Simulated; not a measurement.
# Angle-resolved view of monolayer NbSeS, part 3 of 3

Aim: the bands that angle-resolved photoemission would see on monolayer NbSeS, and the vacuum level.

DFT, LDA, plane-wave PAW, default files, scalar-relativistic.

So far. Step 2 (The crystal that the slab is cut from): At the Fermi level the DOS is 6.22 states/eV a cell, and on the broadened curves Nb 4d holds 71 % of the total there.

**4. Bands by layer (continued)**

A(k,E), middle over k along the path and E. Zero: Fermi level.

Values in eV⁻¹, 12 rows by 16 columns, each cell a mean:
```
0.25 1.27 2.33 2.26 2.25 1.88 1.55 1.71 2.06 2.03 2.13 2.47 2.68 2.24 0.88 0.24
1.29 0.64 0.24 0.30 0.25 0.21 0.21 0.21 0.21 0.21 0.22 0.24 0.25 0.27 0.85 1.30
0.80 0.24 0.14 0.16 0.53 0.76 0.71 0.73 0.72 0.24 0.12 0.12 0.13 0.16 0.31 0.83
0.81 1.22 1.14 1.03 0.56 0.19 0.17 0.18 0.28 0.86 1.00 1.01 1.00 1.06 1.12 0.79
0.35 0.46 0.52 0.48 0.52 1.06 1.61 1.34 0.89 0.81 1.02 0.95 0.83 0.65 0.44 0.35
0.36 0.24 0.50 0.69 1.07 0.95 0.53 0.74 0.98 0.64 0.31 0.20 0.18 0.34 0.39 0.37
0.63 0.80 0.59 0.86 1.04 1.49 1.66 1.61 1.21 1.00 0.72 0.63 0.62 0.55 0.61 0.63
0.94 0.73 1.07 0.96 0.73 0.24 0.14 0.17 0.49 0.79 0.93 0.95 0.92 0.86 0.76 0.94
0.60 0.77 0.64 0.71 0.80 0.76 0.64 0.71 0.80 0.79 0.68 0.46 0.33 0.53 0.75 0.60
0.07 0.06 0.06 0.06 0.08 0.16 0.29 0.23 0.11 0.07 0.09 0.20 0.31 0.20 0.08 0.07
0.02 0.02 0.02 0.02 0.03 0.03 0.03 0.03 0.03 0.02 0.02 0.03 0.03 0.03 0.02 0.02
0.01 0.01 0.01 0.01 0.01 0.02 0.02 0.02 0.01 0.01 0.01 0.01 0.01 0.01 0.01 0.01
```
Columns: k along the path (Å⁻¹) from 0 to 2.88; rows upwards: E (eV) from -7.7 to 3.07.

A(k,E), bottom over k along the path and E. Zero: Fermi level.

Values in eV⁻¹, 12 rows by 16 columns, each cell a mean:
```
0.05 0.20 0.54 0.79 1.08 1.23 1.09 1.19 1.19 0.98 0.68 0.37 0.19 0.16 0.08 0.04
0.09 0.07 0.07 0.14 0.15 0.11 0.11 0.11 0.12 0.11 0.07 0.04 0.03 0.03 0.07 0.09
0.11 0.05 0.04 0.06 0.15 0.23 0.23 0.23 0.21 0.08 0.04 0.04 0.04 0.04 0.06 0.12
0.14 0.21 0.24 0.29 0.32 0.18 0.12 0.14 0.20 0.24 0.20 0.21 0.25 0.23 0.20 0.13
0.35 0.57 0.74 0.84 0.87 1.18 1.50 1.34 1.16 1.15 1.30 1.36 1.36 1.00 0.53 0.34
0.54 0.39 0.76 0.71 0.89 0.73 0.35 0.55 0.75 0.47 0.29 0.22 0.22 0.57 0.69 0.56
1.00 1.21 0.62 0.73 0.44 0.17 0.14 0.16 0.27 0.70 0.42 0.27 0.27 0.37 0.88 1.01
1.08 0.60 0.91 0.55 0.20 0.06 0.03 0.04 0.12 0.33 0.90 1.02 0.86 0.66 0.51 1.05
0.58 0.73 0.37 0.29 0.33 0.31 0.26 0.29 0.33 0.31 0.33 0.41 0.47 0.71 0.89 0.60
0.06 0.05 0.04 0.03 0.03 0.07 0.12 0.09 0.04 0.03 0.05 0.16 0.31 0.20 0.08 0.06
0.02 0.02 0.02 0.01 0.01 0.01 0.01 0.01 0.01 0.01 0.02 0.02 0.03 0.03 0.02 0.02
0.01 0.01 0.01 0.01 0.01 0.01 0.01 0.01 0.01 0.01 0.01 0.01 0.01 0.01 0.01 0.01
```
Columns: k along the path (Å⁻¹) from 0 to 2.88; rows upwards: E (eV) from -7.7 to 3.07.

Peaks of A(k,E) at the labelled points: for each region the eleven nearest the zero at most, each over 6 % of that point's highest, and the highest may be left out; weight and spread sum the levels within three half widths or 0.3 eV, so near peaks share levels. Peaks of the spectral function, the first 40 of 88 rows:

| point | weight on | E (eV) | A (1/eV) | weight near the peak | rms spread of levels (eV) |
| --- | --- | --- | --- | --- | --- |
| K | total | -4.64 | 4.623 | 2 | 0 |
| K | total | -4 | 5.063 | 2 | 0 |
| K | total | -3.5 | 5.776 | 4 | 0.139 |
| K | total | -3.26 | 5.624 | 4 | 0.139 |
| K | total | -2.4 | 4.626 | 2 | 0 |
| K | total | -1.42 | 4.454 | 2 | 0 |
| K | total | 0.44 | 4.374 | 2 | 0 |
| K | total | 1.76 | 4.353 | 2 | 0 |
| K | top | -4.64 | 1.658 | 0.724 | 0 |
| K | top | -4 | 1.818 | 0.753 | 0 |
| K | top | -3.5 | 1.351 | 0.999 | 0.137 |
| K | top | -3.26 | 1.595 | 0.999 | 0.137 |
| K | top | -2.4 | 1.624 | 0.717 | 0 |
| K | top | -1.42 | 1.178 | 0.527 | 0 |
| K | top | 0.44 | 0.34 | 0.149 | 0 |
| K | top | 1.76 | 0.332 | 0.148 | 0 |
| K | middle | -4.64 | 1.075 | 0.472 | 0 |
| K | middle | -3.98 | 0.725 | 0.237 | 0 |
| K | middle | -3.48 | 1.51 | 1.278 | 0.135 |
| K | middle | -3.26 | 1.975 | 1.278 | 0.135 |
| K | middle | -2.4 | 0.406 | 0.134 | 0 |
| K | middle | -1.42 | 1.234 | 0.555 | 0 |
| K | middle | 0.44 | 3.207 | 1.483 | 0 |
| K | middle | 1.76 | 3.02 | 1.395 | 0 |
| K | bottom | -4.64 | 0.775 | 0.313 | 0 |
| K | bottom | -4 | 1.419 | 0.563 | 0 |
| K | bottom | -3.52 | 1.88 | 1.134 | 0.134 |
| K | bottom | -3.28 | 1.372 | 1.134 | 0.134 |
| K | bottom | -2.4 | 1.847 | 0.824 | 0 |
| K | bottom | -1.42 | 1.286 | 0.576 | 0 |
| K | bottom | 0.44 | 0.442 | 0.197 | 0 |
| K | bottom | 1.76 | 0.165 | 0.068 | 0 |
| Γ | total | -4.96 | 4.306 | 2 | 0 |
| Γ | total | -2.6 | 8.636 | 4 | 0 |
| Γ | total | -1.06 | 10.53 | 6 | 0.082 |
| Γ | total | 1.06 | 4.396 | 2 | 0 |
| Γ | total | 2.94 | 9.849 | 8 | 0.176 |
| Γ | top | -4.96 | 1.181 | 0.549 | 0 |
| Γ | top | -2.6 | 2.651 | 1.238 | 0 |
| Γ | top | -1.12 | 1.463 | 0.898 | 0.087 |

The DOS has structure finer than the step of the table below, so its rows give means over 1 eV, whole bins alone (the curve runs from -15.4 to 6.38 eV). Peaks (eV: height): total -12.0: 4.88, -3.5: 4.98, -2.7: 5.15, 2.6: 5.73; Nb 4d -2.6: 1.54, -0.1: 2.53, 2.6: 3.89, 4.6: 1.71; S 3p -4.5: 1.55, -3.5: 2.02, -2.7: 2.43, -1.1: 1.20; Se 4p -3.5: 1.24, -2.7: 1.07, -1.1: 2.15, 2.6: 1.15; Se 4s -11.9: 1.96.

* holds the states left over by the projection beside any projected weight of its own. The DOS by E, zero at the Fermi level; means over each step; 7 of 8 lines; values in states/eV/cell:

| E (eV) | total | Nb 4d | S 3p | Se 4p | Se 4s | S 3s | Nb 5s |
| --- | --- | --- | --- | --- | --- | --- | --- |
| -14 | 0.0764 | 2.3e-4 | 6.5e-4 | 6.4e-4 | 0.0290 | 0.0175 | 0.0282 |
| -13 | 0.890 | 0.0262 | 0.0103 | 0.0141 | 0.372 | 0.255 | 0.203 |
| -12 | 3.03 | 0.357 | 0.0186 | 0.0237 | 1.25 | 1.29 | 0.0591 |
| -11 | 0.00187 | 3.2e-4 | 0 | 2.4e-6 | 8.6e-4 | 6.8e-4 | 0 |
| -10 | 0 | 0 | 0 | 0 | 0 | 0 | 0 |
| -9 | 0 | 0 | 0 | 0 | 0 | 0 | 0 |
| -8 | 0 | 0 | 0 | 0 | 0 | 0 | 0 |
| -7 | 0 | 0 | 0 | 0 | 0 | 0 | 0 |
| -6 | 2.8e-5 | 5.0e-6 | 1.1e-5 | 7.8e-6 | 0 | 0 | 3.0e-6 |
| -5 | 1.48 | 0.406 | 0.597 | 0.317 | 0.0183 | 0.0187 | 0.0962 |
| -4 | 2.62 | 0.691 | 0.890 | 0.806 | 0.0463 | 0.0475 | 0.0928 |
| -3 | 3.31 | 0.913 | 1.40 | 0.798 | 0.0428 | 0.0500 | 0.0480 |
| -2 | 1.64 | 0.460 | 0.450 | 0.677 | 0.00264 | 0.00803 | 0.00740 |
| -1 | 2.94 | 0.552 | 0.765 | 1.51 | 0.0337 | 0.0195 | 0.00669 |
| 0 | 1.76 | 1.26 | 0.283 | 0.138 | 0.00713 | 0.00829 | 0.0175 |
| 1 | 0.256 | 0.166 | 0.0621 | 0.0145 | 0.00296 | 0.00153 | 4.6e-4 |
| 2 | 0.927 | 0.662 | 0.0523 | 0.157 | 0.00811 | 0.00132 | 0.0162 |
| 3 | 3.98 | 2.50 | 0.528 | 0.654 | 0.0338 | 0.0497 | 0.0448 |
| 4 | 2.13 | 1.12 | 0.421 | 0.351 | 0.0322 | 0.0569 | 0.00582 |
| 5 | 1.08 | 0.483 | 0.189 | 0.217 | 0.0283 | 0.0406 | 0.0489 |

Sums over each group's atoms; a table of it gives point samples, which can step over narrow peaks. DOS of the group against E, zero at the Fermi level; values in states/eV:

| E (eV) | layer 2: Nb 4d | layer 1: S 3p | layer 3: Se 4p | layer 3: Se 4s | layer 1: S 3s | layer 2: Nb 5s |
| --- | --- | --- | --- | --- | --- | --- |
| -14 | 0 | 4.1e-6 | 3.3e-6 | 1.9e-4 | 1.1e-4 | 2.0e-4 |
| -12 | 0.664 | 0.0235 | 0.0310 | 1.93 | 2.10 | 0.0298 |
| -10 | 0 | 0 | 0 | 0 | 0 | 0 |
| -8 | 0 | 0 | 0 | 0 | 0 | 0 |
| -6 | 0 | 0 | 0 | 0 | 0 | 0 |
| -4 | 0.341 | 0.365 | 0.591 | 0.0183 | 0.0118 | 0.0231 |
| -2 | 0.292 | 0.328 | 0.747 | 0.00207 | 0.00875 | 0.0142 |
| 0 | 2.09 | 0.452 | 0.226 | 0.00970 | 0.0125 | 0.0253 |
| 2 | 0.430 | 0.0215 | 0.0367 | 8.8e-5 | 4.3e-5 | 0.0216 |
| 4 | 1.23 | 0.462 | 0.393 | 0.0379 | 0.0694 | 0.00583 |
| 6 | 0.0164 | 0.0219 | 0.0190 | 0.0118 | 0.0139 | 0.159 |

This run's widths, added to any smearing of the DOS itself: Gaussian 0.45 eV, Lorentzian 0.1 eV plus 0.05 an eV of depth. Table of intensity by binding energy, zero at the Fermi level; values in % of the maximum within 13 eV:

| binding energy (eV) | 40.8 eV | 1486.7 eV | 5950 eV |
| --- | --- | --- | --- |
| -1 | 1.94 | 1.24 | 0.520 |
| 0 | 79.0 | 29.4 | 7.07 |
| 1 | 66.3 | 66.9 | 29.4 |
| 2 | 45.2 | 34.9 | 13.5 |
| 3 | 79.2 | 52.4 | 19.2 |
| 4 | 61.8 | 45.1 | 18.8 |
| 5 | 37.1 | 25.1 | 10.2 |
| 6 | 3.56 | 2.76 | 1.42 |
| 7 | 1.67 | 1.60 | 1.10 |
| 8 | 1.34 | 1.63 | 1.35 |
| 9 | 1.58 | 2.31 | 2.14 |
| 10 | 2.81 | 4.55 | 4.45 |
| 11 | 9.93 | 16.5 | 16.4 |
| 12 | 57.1 | 97.4 | 97.1 |
| 13 | 19.5 | 40.4 | 42.9 |
| 14 | 4.63 | 9.82 | 10.5 |
| 15 | 1.64 | 3.13 | 3.24 |

Maxima picked by a test of local sharpness, so broad peaks and shoulders can be missing; peaks within 0.45 eV of a curve's cut are left out. Valence peaks, by row:

| photon energy (eV) | binding energy (eV) | height (% of the maximum within 13 eV) | main shell | its share (%) |
| --- | --- | --- | --- | --- |
| 40.8 | 12.05 | 57.99 | S 3s | 56.84 |
| 40.8 | 4.45 | 74.37 | Nb 4d | 81.18 |
| 40.8 | 3.45 | 81 | Nb 4d | 74.87 |
| 40.8 | 2.65 | 100 | Nb 4d | 80.47 |
| 40.8 | 1.3 | 82.27 | Nb 4d | 76.12 |
| 40.8 | 0.15 | 96.22 | Nb 4d | 95.09 |
| 1487 | 12.1 | 100 | S 3s | 49.59 |
| 1487 | 4.45 | 47.5 | Nb 4d | 36.92 |
| 1487 | 3.5 | 61.92 | Se 4p | 36.68 |
| 1487 | 2.65 | 61.7 | Nb 4d | 37.89 |
| 1487 | 1.2 | 73.8 | Se 4p | 59.83 |
| 1487 | 0.2 | 36.47 | Nb 4d | 71.21 |
| 5950 | 12.1 | 100 | Se 4s | 61.55 |
| 5950 | 3.5 | 27.35 | Se 4p | 44.15 |
| 5950 | 2.7 | 19.98 | Se 4p | 56.54 |
| 5950 | 1.15 | 31.71 | Se 4p | 74.47 |

From the Fermi level. Table of planar mean, electrostatic potential by z:

| z (Å) | planar mean, electrostatic potential (eV) |
| --- | --- |
| 0.0 | 6.05 |
| 0.5 | 6.03 |
| 1.0 | 6.01 |
| 1.5 | 6.01 |
| 2.0 | 6.01 |
| 2.5 | 6.01 |
| 3.0 | 6.01 |
| 3.5 | 6.01 |
| 4.0 | 6.01 |
| 4.5 | 6.00 |
| 5.0 | 5.98 |
| 5.5 | 5.90 |
| 6.0 | 5.51 |
| 6.5 | 3.70 |
| 7.0 | -1.64 |
| 7.5 | -3.42 |
| 8.0 | -4.20 |
| 8.5 | -5.98 |
| 9.0 | -14.5 |
| 9.5 | -14.1 |
| 10.0 | -7.18 |
| 10.5 | -6.67 |
| 11.0 | -4.24 |
| 11.5 | 2.70 |
| 12.0 | 5.41 |
| 12.5 | 5.96 |
| 13.0 | 6.07 |
| 13.5 | 6.09 |
| 14.0 | 6.10 |
| 14.5 | 6.10 |
| 15.0 | 6.10 |
| 15.5 | 6.10 |
| 16.0 | 6.10 |
| 16.5 | 6.10 |
| 17.0 | 6.10 |
| 17.5 | 6.09 |
| 18.0 | 6.06 |

The intensity has structure finer than the step of the table below, so its rows give means over 1 eV, whole bins alone (the curve runs from -15.4 to 1.38 eV). Peaks (eV: height): S K-beta -2.7: 99.9, -1.1: 61.8; S K-beta, E along x -2.7: 121; S K-beta, E along y -2.7: 121; S K-beta, E along z -3.4: 108, -1.1: 101; S L2,3 -12.1: 99.5.

Shapes are the site's partial DOS without matrix elements, which overweights lines from ligand s bands. Table of intensity by emission energy less the core level's binding energy, zero at the Fermi level; means over each step; 7 of 11 lines; values in % of the unpolarised maximum:

| emission energy less the core level's binding energy (eV) | S K-beta | S K-beta, E along x | S K-beta, E along y | S K-beta, E along z | S L2,3 | Nb L-beta2 | Se K-beta valence |
| --- | --- | --- | --- | --- | --- | --- | --- |
| -14 | 0.641 | 0.512 | 0.512 | 0.898 | 7.92 | 6.51 | 2.58 |
| -13 | 1.21 | 0.860 | 0.860 | 1.89 | 34.6 | 13.0 | 3.38 |
| -12 | 1.46 | 1.15 | 1.15 | 2.08 | 79.4 | 19.0 | 3.97 |
| -11 | 1.02 | 0.956 | 0.956 | 1.16 | 15.8 | 13.2 | 4.32 |
| -10 | 1.10 | 1.10 | 1.10 | 1.10 | 3.71 | 8.23 | 5.11 |
| -9 | 1.48 | 1.51 | 1.51 | 1.40 | 1.68 | 7.37 | 6.67 |
| -8 | 2.23 | 2.32 | 2.32 | 2.04 | 0.975 | 8.87 | 9.50 |
| -7 | 3.95 | 4.18 | 4.18 | 3.49 | 0.664 | 13.4 | 14.9 |
| -6 | 10.0 | 10.9 | 10.9 | 8.25 | 0.580 | 25.8 | 26.5 |
| -5 | 43.6 | 47.9 | 47.9 | 35.0 | 2.01 | 56.7 | 49.0 |
| -4 | 72.4 | 72.1 | 72.1 | 73.2 | 4.74 | 85.8 | 73.7 |
| -3 | 92.4 | 101 | 101 | 76.0 | 4.75 | 98.2 | 87.8 |
| -2 | 59.6 | 65.2 | 65.2 | 48.5 | 1.28 | 91.5 | 96.7 |
| -1 | 53.2 | 36.8 | 36.8 | 85.9 | 1.96 | 83.5 | 91.5 |
| 0 | 21.5 | 13.7 | 13.7 | 35.9 | 0.633 | 66.6 | 55.0 |

Recipe: projected DOS times atomic cross section and asymmetry factor (linear light, 10° from the polarisation), occupied states only, Fermi edge at 77 K, a Lorentzian width of 0.1 eV growing by 0.05 eV per eV of binding energy, and a resolution of 0.45 eV. Each atom is damped by exp[−depth/(λ cos θ)], θ = 45° from the normal, λ from the universal curve. Curves are cut 10 eV under the photon energy, above any shell that the free atom's threshold puts out of reach, or at the lower edge of the window: 15.4 eV at 40.8 eV, 15.4 eV at 1486.7 eV and 15.4 eV at 5950 eV. A star in tables and legends marks shells that hold the states left over by the projection (1.0 % of the filled ones), a stand-in for orbitals that the files don't project on. Matrix elements of the solid and inelastic losses aren't modelled, nor non-dipole terms, which matter above 3 keV.

How the area divides among the shells (%):

| shell | 40.8 eV | 1486.7 eV | 5950 eV |
| --- | --- | --- | --- |
| S 3s | 12.9 | 21.1 | 23.9 |
| S 3p | 7.9 | 9.8 | 2.3 |
| Nb 5s | 0.3 | 1.3 | 2.9 |
| Nb 4d | 70.6 | 22.4 | 5.5 |
| Se 4s | 1.8 | 19.6 | 43.7 |
| Se 4p | 6.4 | 25.8 | 21.4 |

Cross sections used, in Mb an electron:

| shell | 40.8 eV | 1486.7 eV | 5950 eV |
| --- | --- | --- | --- |
| S 3s | 0.21 | 9.8e-4 | 3.4e-5 |
| S 3p | 0.14 | 2.5e-4 | 2.5e-6 |
| Nb 5s | 0.027 | 2.0e-4 | 1.3e-5 |
| Nb 4d | 1.1 | 6.5e-4 | 5.9e-6 |
| Se 4s | 0.075 | 0.0011 | 6.6e-5 |
| Se 4p | 0.14 | 6.9e-4 | 1.9e-5 |

Regions along c: top from 10.3 to 14.7 Å, middle from 8.4 to 9.9 Å, bottom from 3.5 to 7.9 Å.

States with weight above 0.08 nearest the zero at K of the zone, within the window kept, -5.1 to 3.1 eV (levels that the program groups as degenerate share a row):

| E (eV) | weight, total | weight, top | weight, middle | weight, bottom | spin |
| --- | --- | --- | --- | --- | --- |
| -3.24 | 1.00 | 0.30 | 0.40 | 0.21 | down |
| -3.24 | 1.00 | 0.30 | 0.40 | 0.21 | up |
| -2.40 | 1.00 | 0.36 | 0.07 | 0.41 | down |
| -2.40 | 1.00 | 0.36 | 0.07 | 0.41 | up |
| -1.43 | 1.00 | 0.26 | 0.28 | 0.29 | down |
| -1.43 | 1.00 | 0.26 | 0.28 | 0.29 | up |
| 0.44 | 1.00 | 0.07 | 0.74 | 0.10 | down |
| 0.44 | 1.00 | 0.07 | 0.74 | 0.10 | up |
| 1.75 | 1.00 | 0.07 | 0.70 | 0.03 | down |
| 1.75 | 1.00 | 0.07 | 0.70 | 0.03 | up |

States with weight above 0.08 nearest the zero at Γ of the zone, within the window kept, -5.1 to 3.1 eV (levels that the program groups as degenerate share a row):

| E (eV) | weight, total | weight, top | weight, middle | weight, bottom | spin |
| --- | --- | --- | --- | --- | --- |
| -2.59 | 2.00 | 0.62 | 0.95 | 0.06 | down |
| -2.59 | 2.00 | 0.62 | 0.95 | 0.06 | up |
| -1.22 | 1.00 | 0.22 | 0.16 | 0.40 | down |
| -1.22 | 1.00 | 0.22 | 0.16 | 0.40 | up |
| -1.04 | 2.00 | 0.23 | 0.80 | 0.53 | down |
| -1.04 | 2.00 | 0.23 | 0.80 | 0.53 | up |
| 1.05 | 1.00 | 0.29 | 0.38 | 0.11 | down |
| 1.05 | 1.00 | 0.29 | 0.38 | 0.11 | up |
| 2.94 | 2.00 | 0.39 | 0.73 | 0.52 | down |
| 2.94 | 2.00 | 0.39 | 0.73 | 0.52 | up |

States with weight above 0.08 nearest the zero at M of the zone, within the window kept, -5.1 to 3.1 eV (levels that the program groups as degenerate share a row):

| E (eV) | weight, total | weight, top | weight, middle | weight, bottom | spin |
| --- | --- | --- | --- | --- | --- |
| -2.85 | 1.00 | 0.38 | 0.28 | 0.10 | down |
| -2.85 | 1.00 | 0.38 | 0.28 | 0.10 | up |
| -1.19 | 1.00 | 0.24 | 0.23 | 0.36 | down |
| -1.19 | 1.00 | 0.24 | 0.23 | 0.36 | up |
| -0.94 | 1.00 | 0.19 | 0.19 | 0.42 | down |
| -0.94 | 1.00 | 0.19 | 0.19 | 0.42 | up |
| -0.10 | 1.00 | 0.22 | 0.52 | 0.09 | down |
| -0.10 | 1.00 | 0.22 | 0.52 | 0.09 | up |
| 2.60 | 1.00 | 0.04 | 0.86 | 0.04 | down |
| 2.60 | 1.00 | 0.04 | 0.86 | 0.04 | up |

The largest force component on a free atom is 0.098 eV/Å. The relaxation held a dispersion term that this run leaves out, so the two needn't agree; the term doesn't enter the levels. The starting moments died away, so the state found is non-magnetic. At the Fermi level the DOS is 3.12 states/eV a cell, and on the broadened curves Nb 4d holds 72 % of the total there.

**5. Results**

* work function: 6.10 eV (other face 6.01 eV)

**Reading.** The Fermi level of monolayer NbSeS lies 6.10 eV (other face 6.01 eV) below the vacuum. At 1486.7 eV the valence spectrum has its highest listed peaks within 13 eV at 1.2 eV (Se 4p), 2.6 eV (mixed, Nb 4d leading), 3.5 eV (mixed, Se 4p leading), 4.5 eV (mixed, Nb 4d leading) and 12.1 eV (mixed, S 3s leading). The shell named is the one with most of the intensity, cross sections included, not always the one with most states there. In the main run, from 1486.7 eV towards hard X-rays the Se 4s share grows by 24 points, as its cross section falls more slowly with photon energy than those of the shells it gains on. The structure comes from a computed Materials Project entry, not from a measurement. The in-plane lattice is the parent's, not this functional's own. Small or evenly spaced maxima in the DOS and spectra can be ripples of the k-mesh.

Measured cost of the runs behind these results (NbSeS, cutoff 420 eV), all on 2 threads of Intel Xeon 6975P-C (Granite Rapids), shared host:

| run | level | atoms | k-mesh | dense mesh | wall time |
| --- | --- | --- | --- | --- | --- |
| SCF, fields at the nuclei and DOS | LDA | 6 | 12×12×4 | 18×18×6 | 20 s |
| relaxation of atoms | LDA+D3(BJ), spin-polarised | 3 | 12×12×1 | – | 20 s |
| SCF, states at listed k-points, fields at the nuclei and DOS | LDA, spin-polarised | 3 | 12×12×1 | – | 16 s |

[Logs are printed without paths, hosts, clocks, repeated set-up lines and the standing remarks that a program may print on its own settings, such as how far it seeks lower states.]

[Hosts, paths, dates, database ids (printed as entryN), source tags and the programs' standing remarks are cut or masked in the printed files.]

[Maps of the electrostatic potential energy from the program leave out the sawtooth potential of an applied field or a dipole correction, so their vacuum need not be flat; work functions include it.]
